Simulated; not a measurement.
# BiTeI (P3m1): the dielectric response by several routes, part 2 of 2

Wanted: ε∞ of BiTeI (P3m1) from perturbation theory, a sum over states and the RPA step of G0W0, with cost.

Linear response on LDA, plane waves, PAW. Known limits of the many-body steps: not at the basis limit; no spin-orbit coupling; coarse k mesh.

So far. Step 2 (Response to a homogeneous field): One over ε∞ averages 0.08, well under the quarter of exact exchange in PBE0, which by this rule of thumb may open the gap too far. Step 3 (Independent-particle spectrum): The sum gives ε∞ = 15.85 and 13.83 without local fields.

In doubt: the program warns that the response may not be converged on this k-mesh (step 2), which bears on dielectric and field responses.

## 3. Independent-particle spectrum (continued)

Level of this step: independent-particle optics on LDA, plane waves, PAW; PAW set soft_1.

Independent particles, no local fields, Gaussian width 0.2 eV. Table of ε₂ by photon energy; read off at these points:

| photon energy (eV) | xx=yy | zz |
| --- | --- | --- |
| 0.0 | 0 | 0 |
| 1.0 | 0.188 | 0.206 |
| 2.0 | 18.5 | 8.01 |
| 2.5 | 29.5 | 16.2 |
| 3.0 | 26.7 | 28.7 |
| 3.3 | 20.5 | 30.8 |
| 4.0 | 8.34 | 11.9 |
| 5.0 | 2.52 | 3.74 |
| 6.0 | 2.25 | 1.71 |
| 7.0 | 4.88 | 2.32 |
| 7.2 | 6.32 | 3.06 |
| 8.0 | 3.68 | 4.73 |
| 9.0 | 2.42 | 2.79 |
| 10.0 | 1.91 | 2.03 |
| 11.0 | 1.43 | 1.30 |
| 12.0 | 1.12 | 0.969 |
| 13.0 | 0.817 | 0.779 |
| 14.0 | 0.820 | 0.737 |
| 15.0 | 0.577 | 0.594 |
| 16.0 | 0.371 | 0.317 |
| 17.0 | 0.350 | 0.272 |
| 18.0 | 0.268 | 0.234 |
| 19.0 | 0.205 | 0.206 |
| 20.0 | 0.173 | 0.175 |
| 21.0 | 0.145 | 0.136 |
| 22.0 | 0.123 | 0.114 |
| 23.0 | 0.0961 | 0.0820 |
| 24.0 | 0.107 | 0.122 |
| 25.0 | 0.395 | 0.387 |

Independent particles, no local fields, Gaussian width 0.2 eV. The loss function by photon energy; read off at these points:

| photon energy (eV) | xx=yy | zz |
| --- | --- | --- |
| 0.0 | 0 | 0 |
| 1.0 | 5.1e-4 | 8.0e-4 |
| 2.0 | 0.0167 | 0.0131 |
| 3.0 | 0.0373 | 0.0286 |
| 4.0 | 0.0575 | 0.0469 |
| 5.0 | 0.141 | 0.0991 |
| 6.0 | 0.438 | 0.411 |
| 7.0 | 0.159 | 0.329 |
| 8.0 | 0.228 | 0.205 |
| 9.0 | 0.319 | 0.259 |
| 10.0 | 0.415 | 0.367 |
| 11.0 | 0.522 | 0.435 |
| 12.0 | 0.667 | 0.671 |
| 13.0 | 1.07 | 1.12 |
| 14.0 | 1.12 | 1.21 |
| 15.0 | 1.69 | 1.53 |
| 16.0 | 2.67 | 3.13 |
| 16.3 | 2.57 | 3.34 |
| 17.0 | 2.32 | 2.71 |
| 18.0 | 2.02 | 1.68 |
| 19.0 | 1.24 | 1.11 |
| 20.0 | 0.741 | 0.717 |
| 21.0 | 0.488 | 0.464 |
| 22.0 | 0.325 | 0.303 |
| 23.0 | 0.201 | 0.168 |
| 24.0 | 0.145 | 0.153 |
| 25.0 | 0.490 | 0.499 |

## 4. RPA screening from the G0W0 run

Now the one-shot GW correction: screening in the RPA, then the self-energy of the levels asked for. This step takes PAW set soft_1 files.

This step: G0W0 on LDA, plane waves, PAW; PAW set soft_1.

input.yaml

```yaml
crystal:
  lattice:
    - [4.3391, 0.0, 0.0]
    - [-2.16955, 3.757771, 0.0]
    - [0.0, 0.0, 6.854]
  atoms:
    - { symbol: Bi, position: [0.0, 0.0, 0.921036962] }
    - { symbol: Te, position: [0.6666666667, 0.3333333333, 0.6749445751] }
    - { symbol: I, position: [0.3333333333, 0.6666666667, 0.2233184529] }
kpoints:
  mp_grid: { grid: [6, 6, 2] }
hamiltonian:
  xc: lda
  pseudopotentials: { kind: paw, paw: { folder: soft_1 }, xc_functional: pbe }
scf:
  occupations: { method: fixed }
gw:
  n_empty_bands: 717
  ecut_chi: 200.0
  qp_bands: [v2, c2]
  qp_kpoints: band_edges
  screening: { model: contour_deformation }
```

The run is started by

```
> dft run input.yaml --threads 3 --pin off --max-ram 92160MiB --backend cuda --events-out ev --progress --plain --runs-dir out --devices 1 --max-vram 13GiB
```

Numbers of over 12 decimals in the logs are rounded to 6 here.

Log:

```text
GPUs: using 1 of 1 available (devices: 1).
[...]
GPU FFT provider: cuFFT
GPU libraries: cuBLAS 13.8.2, cuFFT 12.4.0, cuSOLVER 12.3.4
Crystal: 3 atoms, lattice volume = 111.757 Å³
Basis set: ecut = 420 eV, 2213 PW (Γ)
Bands: 29, of which v1, the nominal top of the filled ones, is band 24 counted from 1 (23 counted from 0)
Symmetry: 6 space group operations
[...]
k-points: 14 of 72 (time reversal used)
[...]
1    26      8.8585   -10.0693    -3.3513   -13.6141  0.7601     9.0526     9.0520  root
[...]
13    23      6.2733   -16.3692     1.3812   -14.5103  0.7325     5.7895     5.7956  root
    13    24      6.6020   -16.3530     0.9599   -14.9575  0.7431     6.1622     6.1664  root
    13    25      8.9993    -8.9079    -3.5866   -12.6878  0.7635     9.1931     9.1925  root
    13    26      9.4981    -9.1231    -3.8411   -13.1968  0.7577     9.7318     9.7306  root
[key lines of the parts left out:]
SCF converged after 8 iterations
Free energy (F): -26272.032416 eV
Fermi energy:    7.036900 eV
```

Elapsed: 72 s, on 1 × NVIDIA H100 80GB HBM3 (shared by 6 runs) with 3 threads of AMD EPYC 7R13 (Zen 3), shared host; peak memory 2.6 GiB; 2 min of CPU time.

This step gave:

```
bands summed                                 : 741
RPA ε∞ on this mesh (eigenvalues)            : 9.555, 13.93, 13.93
plane waves in the screening matrix          : 711
G0W0 gap on the mesh                         : 1.600 eV
k of the valence top                         : 0, 0, -0.5
k of the conduction bottom                   : 0, 0, -0.5
starting gap on the mesh                     : 1.113 eV
least direct G0W0 gap on the computed points : 1.600 eV
```

The gap on the mesh goes from 1.11 eV to 1.60 eV, a correction of +0.49 eV. Between the two edge states, bare exchange in place of the xc potential would open the gap by 3.93 eV, and correlation takes back 3.44 eV.

Mean over the mesh in bins of 0.25 1/Å. The static inverse dielectric function, diagonal by length of q+G:

| length of q+G (Å⁻¹) | static inverse dielectric function, diagonal |
| --- | --- |
| 0.28 | 0.105 |
| 0.52 | 0.179 |
| 0.78 | 0.264 |
| 1.04 | 0.351 |
| 1.28 | 0.440 |
| 1.52 | 0.517 |
| 1.76 | 0.589 |
| 1.99 | 0.649 |
| 2.25 | 0.707 |
| 2.50 | 0.751 |
| 2.77 | 0.791 |
| 3.00 | 0.822 |
| 3.26 | 0.852 |
| 3.50 | 0.878 |
| 3.75 | 0.901 |
| 4.00 | 0.920 |
| 4.25 | 0.934 |
| 4.50 | 0.946 |
| 4.75 | 0.955 |
| 5.00 | 0.962 |
| 5.25 | 0.968 |
| 5.51 | 0.973 |
| 5.76 | 0.977 |
| 6.01 | 0.981 |
| 6.25 | 0.984 |
| 6.50 | 0.987 |
| 6.75 | 0.989 |
| 7.00 | 0.991 |
| 7.18 | 0.992 |

## 5. The values together

Times are wall times on 1 × NVIDIA H100 80GB HBM3 (shared by 6 runs) with 3 threads of AMD EPYC 7R13 (Zen 3), shared host, good to a factor of about two.

| method | mesh | ε∞, low | middle | high | mean | time |
| --- | --- | --- | --- | --- | --- | --- |
| perturbation theory (local fields and xc kernel) | 6×6×4 (response on 144 points) | 9.26 | 14.56 | 14.56 | 12.80 | 44 s |
| sum over states (no local fields) | 6×6×4 | 13.83 | 15.85 | 15.85 | 15.18 | 3 min |
| RPA with local fields, on the GW mesh | 6×6×2 | 9.55 | 13.93 | 13.93 | 12.47 | 72 s |

## 6. Outcome

| Quantity | Value |
| --- | --- |
| perturbation theory (local fields and xc kernel) | 9.26, 14.56, 14.56 |
| sum over states (no local fields) | 13.83, 15.85, 15.85 |
| RPA with local fields, on the GW mesh | 9.55, 13.93, 13.93 |

In words: Mean Born effective charge: Bi1 4.24, Te2 -1.81, I3 -2.43 e. The most distinct maxima of the ε₂ (xx=yy) lie at 2.5 and 7.2 eV, the highest at 2.5 eV. The loss function (xx=yy) has its highest peak at 15.9 eV. The sum without local fields gives 15.18 in the mean against 12.80 by perturbation theory; local fields lower ε∞ and the xc kernel gives part of it back, though the sum also carries the error of its own mesh. The RPA values on the 6×6×2 mesh average 0.97 times those of perturbation theory (means 12.47 and 12.80, which can hide unlike anisotropies). Without the xc kernel RPA should lie a little lower, and the mean does, by little. Ions are clamped, so the lattice part of the static constant is not in these numbers.

[Paths, hosts, dates, memory and timing lines, banners, echoed tables and standing remarks are left out of the program output.]

[Logs are printed without paths, hosts, clocks, repeated set-up lines and the standing remarks that a program may print on its own settings, such as how far it seeks lower states.]

[Runs of the session that timed out or met a known fault of the program may be left out.]

[Cells called generated may have been cut or substituted from an entry of the Crystallography Open Database or the Materials Project.]

[Hosts, paths, dates, database ids (printed as entryN), source tags and the programs' standing remarks are cut or masked in the printed files.]
